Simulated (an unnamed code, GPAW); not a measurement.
## Optical spectrum of RbS3Br (model structure), level by level

Aim: to see which settings the spectrum of RbS3Br (model structure) depends on. The cell was made here by substitution or stacking, whether or not such a phase is known. It was built so: All Cl replaced by Br and O replaced by S in the R3m structure of RbClO3. The cell is first relaxed with the unnamed code.

Program: GPAW 26.7.0. Level of theory: DFT, PBE, plane-wave PAW (GPAW data sets), scalar-relativistic, RPA, optical limit. Results are calculated unless marked as measured.

## 1. The structure

It takes space group R3m (No. 160, trigonal). The conventional cell has a = 7.515 Å, b = 7.515 Å, c = 10.083 Å, α = 90.00°, β = 90.00°, γ = 120.00°. Nearest to Rb lie 9 S at 3.79 to 3.84 Å. Br has 3 S at 1.82 Å nearest. Nearest to S lie 1 Br at 1.82 Å and 3 Rb at 3.79 to 3.84 Å. All Cl replaced by Br and O replaced by S in the R3m structure of RbClO3. Farther neighbours and most contacts between anions are not listed.

## 2. Relaxation

The structure was built or cut out here, so it is relaxed before any spectrum is computed.

This step: DFT, PBE, plane-wave PAW, default files, scalar-relativistic, relaxation (unnamed code).

The input, input.yaml:

```yaml
crystal:
  lattice:
    - [3.7577096194, 2.1695146603, 3.36088429]
    - [-3.7577096194, 2.1695146603, 3.36088429]
    - [0.0, -4.3390293206, 3.36088429]
  atoms:
    - { symbol: Rb, position: [0.0, 0.0, 0.0] }
    - { symbol: Br, position: [0.4668, 0.4668, 0.4668] }
    - { symbol: S, position: [0.1389, 0.5277, 0.5277] }
    - { symbol: S, position: [0.5277, 0.5277, 0.1389] }
    - { symbol: S, position: [0.5277, 0.1389, 0.5277] }
kpoints:
  mp_grid: { grid: [4, 4, 4] }
scf:
  occupations: { method: fermi_dirac, width: 0.05 }
hamiltonian:
  xc: pbe
output:
  forces: true
  stress: true
relax:
  f_tol: 0.02
  max_steps: 50
  cell: {}
```

Started as:

```sh
$ dft run input.yaml --threads 1 --pin off --max-ram 4096MiB --backend cpu --events-out ev --progress --plain --runs-dir out
```

Numbers of over 12 decimals in the logs are rounded to 6 here.

The program printed:

```text
Engine: dft, aarch64-unknown-linux-gnu
Pseudopotentials: kind: paw
Pseudopotential: Rb, paw, valence charge 9, recommended cutoff 420 eV (normal), Rb.paw
Pseudopotential: Br, paw, valence charge 7, recommended cutoff 420 eV (normal), Br.paw
Pseudopotential: S, paw, valence charge 6, recommended cutoff 420 eV (normal), S.paw
Functional definition: PBE
  parameter kappa = 0.804
[...]
cell:  # Å, volume = 175.7778 Å³
    - [3.787218, 2.186551, 3.537795]
    - [-3.787218, 2.186551, 3.537795]
    - [6.262762951838096e-18, -4.373103, 3.537795]
  atoms:
    - { symbol: Rb, position: [0.051517, 0.051517, 0.051517] }
    - { symbol: Br, position: [0.367106, 0.367106, 0.367106] }
    - { symbol: S, position: [-0.065168, 0.653823, 0.653823] }
    - { symbol: S, position: [0.653823, 0.653823, -0.065168] }
    - { symbol: S, position: [0.653823, -0.065168, 0.653823] }
[key lines of the parts left out:]
SCF converged after 5 iterations
Free energy (F): -8758.248525 eV
Fermi energy:    2.639533 eV
P = ⅓ Tr σ = 0.0031 GPa (0.031 kbar)
```

Run time: 86 s. Hardware: 1 thread of Arm Neoverse V2, shared host; peak memory 0.35 GiB.

Step by step (22 of 25):

| step | energy less that of the first step (eV) | largest force component (eV/Å) | pressure (GPa) | volume (Å³) |
| --- | --- | --- | --- | --- |
| 1 | 0.0000 | 13.0441 | 22.22 | 164.40 |
| 2 | -4.8664 | 2.1837 | 3.80 | 168.93 |
| 3 | -5.1916 | 1.6585 | 1.61 | 171.96 |
| 4 | -5.3410 | 0.8487 | 0.56 | 170.19 |
| 6 | -5.5360 | 0.3241 | 1.16 | 148.71 |
| 7 | -5.5901 | 0.2746 | 1.12 | 149.40 |
| 8 | -5.6573 | 0.3804 | 0.63 | 154.90 |
| 9 | -5.9296 | 1.5821 | 2.33 | 154.17 |
| 10 | -6.7002 | 1.6524 | 5.12 | 152.43 |
| 11 | -7.1067 | 1.9914 | 7.24 | 161.13 |
| 12 | -7.6964 | 0.9233 | 0.54 | 181.97 |
| 14 | -7.9184 | 0.1847 | -0.05 | 192.17 |
| 15 | -7.9868 | 0.1554 | -0.11 | 189.82 |
| 16 | -8.0418 | 0.1345 | -0.15 | 189.16 |
| 17 | -8.1015 | 0.1615 | -0.33 | 186.53 |
| 18 | -8.1604 | 0.1138 | -0.28 | 182.70 |
| 19 | -8.1079 | 0.5964 | 0.54 | 176.58 |
| 20 | -8.1754 | 0.0589 | -0.04 | 178.47 |
| 22 | -8.1893 | 0.0317 | 0.13 | 174.34 |
| 23 | -8.1899 | 0.0132 | 0.05 | 175.26 |
| 24 | -8.1900 | 0.0010 | 0.00 | 175.78 |
| 25* | -8.1904 | 0.0014 | 0.00 | 175.78 |

Relaxation steps marked * repeat the geometry before them on a plane-wave basis chosen anew for their cell, so energy and pressure can jump there. Other such steps can lie between the rows shown. Relaxation step 19 was tried and not accepted.

Forces are held to the 6 operations that the run works with; a distortion that breaks them can't arise in this run.

| conventional cell, symmetrised | before | after | change |
| --- | --- | --- | --- |
| a (Å) | 7.515 | 7.574 | +0.8 % |
| b (Å) | 7.515 | 7.574 | +0.8 % |
| c (Å) | 10.083 | 10.613 | +5.3 % |
| volume (Å³/atom) | 32.88 | 35.16 | +6.9 % |

The atoms that moved most (Å, as changes of fractional coordinates times the final cell):

| atom | dx | dy | dz | length |
| --- | --- | --- | --- | --- |
| S3 | -1.251 | -0.722 | 0.170 | 1.454 |
| S5 | 1.251 | -0.722 | 0.170 | 1.454 |
| S4 | 0.000 | 1.444 | 0.170 | 1.454 |
| Br2 | 0.000 | 0.000 | -1.058 | 1.058 |
| Rb1 | 0.000 | 0.000 | 0.547 | 0.547 |

Final coordinates:

```xyz
5
Lattice="3.7872 2.1866 3.5378 -3.7872 2.1866 3.5378 0.0000 -4.3731 3.5378" Properties=species:S:1:pos:R:3 pbc="T T T"
Rb    0.0000    0.0000    0.5468
Br    0.0000    0.0000    3.8962
S    -2.7230   -1.5721    4.3956
S     0.0000    3.1442    4.3956
S     2.7230   -1.5721    4.3956
```

The relaxation ends with a largest force component of 0.0014 eV/Å and a pressure of 0.00 GPa.

## 3. Ground state

The self-consistent density comes first; it also tells whether there is a gap, which decides the occupations and the need for a Drude term.

This step: DFT, PBE, plane-wave PAW (GPAW data sets), scalar-relativistic, ground state (GPAW 26.7.0).

The input, gs.py:

```python
from ase import Atoms
from ase.dft.bandgap import bandgap
from gpaw import GPAW, PW, FermiDirac

atoms = Atoms(['Rb', 'Br', 'S', 'S', 'S'],
              cell=[[3.787218155292, 2.186551421421, 3.537795327110],
                    [-3.787218155292, 2.186551421421, 3.537795327110],
                    [0.000000000000, -4.373102842892, 3.537795327079]],
              scaled_positions=[[0.051516545600, 0.051516545600, 0.051516545600],
                                [0.367106086600, 0.367106086600, 0.367106086600],
                                [0.934831686500, 0.653822840600, 0.653822840600],
                                [0.653822840600, 0.653822840600, 0.934831686500],
                                [0.653822840600, 0.934831686500, 0.653822840600]],
              pbc=[True, True, True])
atoms.calc = GPAW(mode=PW(450), xc='PBE', kpts={'size': (4, 4, 4), 'gamma': True},
                  occupations=FermiDirac(0.05), maxiter=150, txt='gs.txt')
print('energy (eV)', atoms.get_potential_energy())
print('Fermi level (eV)', atoms.calc.get_fermi_level())
print('valence electrons', atoms.calc.get_number_of_electrons())
print('gap (eV)', bandgap(atoms.calc, output=None)[0])
print('direct gap (eV)', bandgap(atoms.calc, direct=True, output=None)[0])
atoms.calc.write('gs.gpw')
```

Started as:

```sh
$ OMP_NUM_THREADS=1 python gs.py
```

The program printed:

```text
__  _  _
 | _ |_)|_||  |
 |__||  | ||/\| - 26.7.0

Versions:
  Python: 3.12.14
  ASE:    3.29.0
  Numpy:  2.5.5
  Scipy:  1.18.1
  Libxc:  7.0.0

Input parameters:
  mode=PW(ecut=450.000000),
  kpts=MonkhorstPack(size=(4, 4, 4), gamma=True),
  maxiter=150,
  occupations=Occupations(name='fermi-dirac', width=0.05, fixmagmom=False),
  xc=XC(name='PBE')

Diagonalizing LCAO Hamiltonian
Converting LCAO to pw mode

[...]
|         19 |         4.012 |     0.000 |
|         20 |         5.170 |     0.000 |

Gap: 1.545 eV
Transition (v -> c):
  (s=0, k=12, n=16, [0.50, 0.50, 0.50]) -> (s=0, k=6, n=17, [0.50, 0.00, 0.00])
Direct/indirect transitions are different
Direct gap: 1.638 eV
Transition at: (s=0, k=6, n=16, [0.50, 0.00, 0.00])

--- standard output ---
energy (eV) -16.312060
Fermi level (eV) 1.812373
valence electrons 34.0
gap (eV) 1.544516
direct gap (eV) 1.637989
[key lines of the parts left out:]
Converged in 9 steps
Free energy:     -16.312060
dipole moment: (-0.000000, 0.000000, -7.591311)  # |e|*Ang
```

Read-outs, printed or worked out from the files:

```
energy                 : -16.31 eV
Fermi energy           : 1.812 eV
gap on the k-mesh      : 1.545 eV
direct gap on the mesh : 1.638 eV
electrons              : 34
```

There is a gap, 1.54 eV on this mesh (points off the mesh can give less), so no carriers' term is needed.

## 4. Bands for the response

At the fixed density, many empty bands are solved on the mesh of the response, since the spectrum sums over them.

This step: DFT, PBE, plane-wave PAW (GPAW data sets), scalar-relativistic, bands at fixed density (GPAW 26.7.0).

The input, nscf.py:

```python
from ase.dft.bandgap import bandgap
from gpaw import GPAW, FermiDirac

calc = GPAW('gs.gpw').fixed_density(kpts={'size': (6, 6, 6), 'gamma': True}, nbands=79, convergence={'bands': 73},
                                    occupations=FermiDirac(0.001), txt='nscf.txt')
print('gap (eV)', bandgap(calc, output=None)[0])
print('direct gap (eV)', bandgap(calc, direct=True, output=None)[0])
print('top band over the Fermi level (eV)', min(calc.get_eigenvalues(kpt=k)[72] for k in range(len(calc.get_ibz_k_points()))) - calc.get_fermi_level())
calc.write('full.gpw', mode='all')
```

Started as:

```sh
$ OMP_NUM_THREADS=1 python nscf.py
```

The program printed:

```text
Diagonalizing LCAO Hamiltonian
Converting LCAO to pw mode
convergence criteria:
- Maximum integral of absolute [eigenst]ate change: 4e-08 eV^2 / valence electron
maximum number of iterations: 150

SCF iterations
|iter     |      energy | eigst |  dens |
|iter:   1||             | +3.63 |       |
|iter:   2||             | +2.40 |       |
|iter:   3||             | +1.42 |       |
[...]
|iter:  18||             | -6.65 |       |
|iter:  19||             | -7.04 |       |
|iter:  20||             | -7.41c|       |
SCF steps: 20
  __  _  _
 | _ |_)|_||  |
 |__||  | ||/\| - 26.7.0

Versions:
  Python: 3.12.14
  ASE:    3.29.0
  Numpy:  2.5.5
  Scipy:  1.18.1
  Libxc:  7.0.0

Input parameters:
  mode=PW(ecut=450.000000),
  convergence={'bands': 73},
  gpts=array([28, 28, 28]),
  kpts=MonkhorstPack(size=(6, 6, 6), gamma=True),
  maxiter=150,
  nbands=79,
  occupations=Occupations(name='fermi-dirac', width=0.001, fixmagmom=False),
  parallel={},
  xc=XC(name='PBE')

--- standard output ---
gap (eV) 1.544516
direct gap (eV) 1.637989
top band over the Fermi level (eV) 22.843894
```

## 5. Dielectric function, RPA

Local fields let the induced charge screen the field inside the cell, which as a rule lowers ε, most along directions where the density is uneven.

This step: DFT, PBE, plane-wave PAW (GPAW data sets), scalar-relativistic, RPA, optical limit (GPAW 26.7.0).

The input, df.py:

```python
from gpaw.response.df import DielectricFunction

df = DielectricFunction('full.gpw', frequencies={'type': 'nonlinear', 'domega0': 0.03, 'omega2': 8},
                        ecut=50,
                        eta=0.1,
                        nbands=73,
                        txt='df.txt')
for direction in ['x', 'z']:
    df.get_dielectric_function(xc='RPA', direction=direction, filename=f'df_{direction}.csv')
```

Started as:

```sh
$ OMP_NUM_THREADS=1 python df.py
```

The program printed:

```text
Using integrator: PointIntegrator
NonLinearFrequencyDescriptor(from 0.000 to 51.018 eV, 468 points)
Nonperiodic BCs:  [False False False]
Using integrator: PointIntegrator
NonLinearFrequencyDescriptor(from 0.000 to 51.018 eV, 468 points)
Nonperiodic BCs:  [False False False]

Calculating chi0 body with:
    Ground state adapter containing:
    Number of spins: 1
    Number of kpoints: 216
    Number of irreducible kpoints: 32
    Number of completely occupied states: 17
    Number of partially occupied states: 17

    Linear response parametrization:
    q_c: [0.0, 0.0, 0.0]
[...]
Calculating chi0 optical extensions with:
    Ground state adapter containing:
    Number of spins: 1
    Number of kpoints: 216
    Number of irreducible kpoints: 32
    Number of completely occupied states: 17
    Number of partially occupied states: 17

    Linear response parametrization:
    Number of frequency points: 468
    Planewave cutoff: 50.0
    Number of bands: 73
    Number of planewaves: 143
    Broadening (eta): 0.1
Integrating chi0 head and wings.

Symmetries of q_c:
    Direct symmetries (Uq -> q): 6
    Indirect symmetries (TUq -> q): 6
In total 12 allowed symmetries.

32 groups of equivalent kpoints. 85.185185% reduction.

Integral kind: spectral function wings
```

Read-outs, printed or worked out from the files:

```
electronic dielectric constant ε∞, mean over x, y and z (by symmetry where fewer were run) : 3.629
main peak of Im epsilon, first axis                                                        : 3.792 eV
centre of weight of the strongest loss peak in the window                                  : 4.573 eV
```

The Im ε has structure finer than the step of the table below, so its rows give means over 1 eV, whole bins alone (the curve runs from 0 to 19.9 eV). Peaks (eV: height): E ∥ x 3.8: 7.24, 7.5: 2.27, 9.8: 2.49; E ∥ z 3.6: 0.720, 7.2: 3.34, 9.4: 1.78, 10.8: 1.78, 16.3: 1.40.

Values under the direct gap are tails of Lorentzian lines. Im ε against photon energy; means over each step:

```csv
photon energy (eV),E ∥ x,E ∥ z
1,0.0713,0.0105
2,1.07,0.0845
3,3.93,0.381
4,4.29,0.359
5,0.343,0.262
6,1.06,0.831
7,2.01,2.41
8,1.50,1.83
9,1.91,1.52
10,2.05,1.32
11,1.86,1.57
12,1.65,1.28
13,1.51,0.978
14,1.28,0.903
15,0.925,1.06
16,0.724,1.32
17,0.690,1.20
18,0.732,0.992
19,0.673,0.896
```

## 6. Bootstrap kernel with scissors of 0.5 eV

A long-range kernel whose strength is iterated with ε.

This step: DFT, PBE, plane-wave PAW (GPAW data sets), scalar-relativistic, linear-response TDDFT with the bootstrap kernel, optical limit (GPAW 26.7.0).

The input, df.py:

```python
from gpaw.response.df import DielectricFunction

df = DielectricFunction('full.gpw', frequencies={'type': 'nonlinear', 'domega0': 0.03, 'omega2': 8},
                        ecut=50,
                        eta=0.1,
                        nbands=73,
                        eshift=0.5,
                        txt='df.txt')
for direction in ['x']:
    df.get_dielectric_function(xc='Bootstrap', direction=direction, filename=f'df_{direction}.csv')
```

Started as:

```sh
$ OMP_NUM_THREADS=1 python df.py
```

The program printed:

```text
Using integrator: PointIntegrator
NonLinearFrequencyDescriptor(from 0.000 to 51.018 eV, 468 points)
Nonperiodic BCs:  [False False False]
Using integrator: PointIntegrator
NonLinearFrequencyDescriptor(from 0.000 to 51.018 eV, 468 points)
Nonperiodic BCs:  [False False False]

Calculating chi0 body with:
    Ground state adapter containing:
    Number of spins: 1
    Number of kpoints: 216
    Number of irreducible kpoints: 32
    Number of completely occupied states: 17
    Number of partially occupied states: 17

    Linear response parametrization:
    q_c: [0.0, 0.0, 0.0]
[...]
Calculating chi0 optical extensions with:
    Ground state adapter containing:
    Number of spins: 1
    Number of kpoints: 216
    Number of irreducible kpoints: 32
    Number of completely occupied states: 17
    Number of partially occupied states: 17

    Linear response parametrization:
    Number of frequency points: 468
    Planewave cutoff: 50.0
    Number of bands: 73
    Number of planewaves: 143
    Broadening (eta): 0.1
Integrating chi0 head and wings.

Symmetries of q_c:
    Direct symmetries (Uq -> q): 6
    Indirect symmetries (TUq -> q): 6
In total 12 allowed symmetries.

32 groups of equivalent kpoints. 85.185185% reduction.

Integral kind: spectral function wings
```

This step gave:

* electronic dielectric constant ε∞ along x: 4.496
* main peak of Im epsilon, first axis: 3.810 eV
* centre of weight of the strongest loss peak in the window: 5.066 eV

The runs together. Im ε against photon energy; read off at these points:

```
photon energy (eV)  base run  bootstrap kernel with scissors of 0.5 eV
              0.00         0                                         0
              0.50    0.0239                                    0.0212
              1.00    0.0604                                    0.0496
              1.50     0.178                                     0.102
              2.00      1.05                                     0.298
              2.50      2.39                                      1.79
              3.00      3.50                                      4.03
              3.50      6.52                                      5.69
              3.81      7.23                                      9.00
              4.00      4.41                                      7.24
              4.50     0.564                                      3.01
              5.00     0.258                                     0.493
              5.50     0.506                                     0.271
              6.00     0.888                                     0.591
              6.50      1.87                                      1.13
              7.00      1.99                                      2.30
              7.50      2.25                                      2.21
              8.00      1.52                                      2.33
              8.50      1.30                                      1.67
              9.00      2.11                                      1.50
              9.50      2.35                                      2.36
              9.75      2.49                                      2.11
             10.00      1.96                                      2.60
             10.10      1.76                                      2.66
             10.50      1.82                                      1.94
             11.00      1.88                                      1.89
             11.50      1.70                                      1.91
             12.00      1.79                                      1.67
             12.50      1.56                                      1.78
             13.00      1.55                                      1.55
             13.50      1.27                                      1.47
             14.00      1.32                                      1.23
             14.50      1.10                                      1.25
             15.00     0.908                                      1.03
             15.50     0.806                                     0.837
             16.00     0.702                                     0.762
             16.50     0.674                                     0.668
             17.00     0.707                                     0.653
             17.50     0.676                                     0.696
             18.00     0.805                                     0.665
             18.50     0.699                                     0.792
             19.00     0.708                                     0.683
             19.50     0.613                                     0.678
```

ε∞ along x goes from 4.22 to 4.50, the main peak goes from 3.79 to 3.81 eV and the centre of weight of the strongest loss peak goes from 4.57 to 5.07 eV. Kernel and scissors change together here, so their effects are mixed.

(Part 1 of 2 ends here.)

[Machine, clock and banner lines and Python warnings are left out of the logs.]

[Logs are printed without paths, hosts, clocks, repeated set-up lines and the standing remarks that a program may print on its own settings, such as how far it seeks lower states.]

[Hosts, paths, dates, database ids (printed as entryN), source tags and the programs' standing remarks are cut or masked in the printed files.]
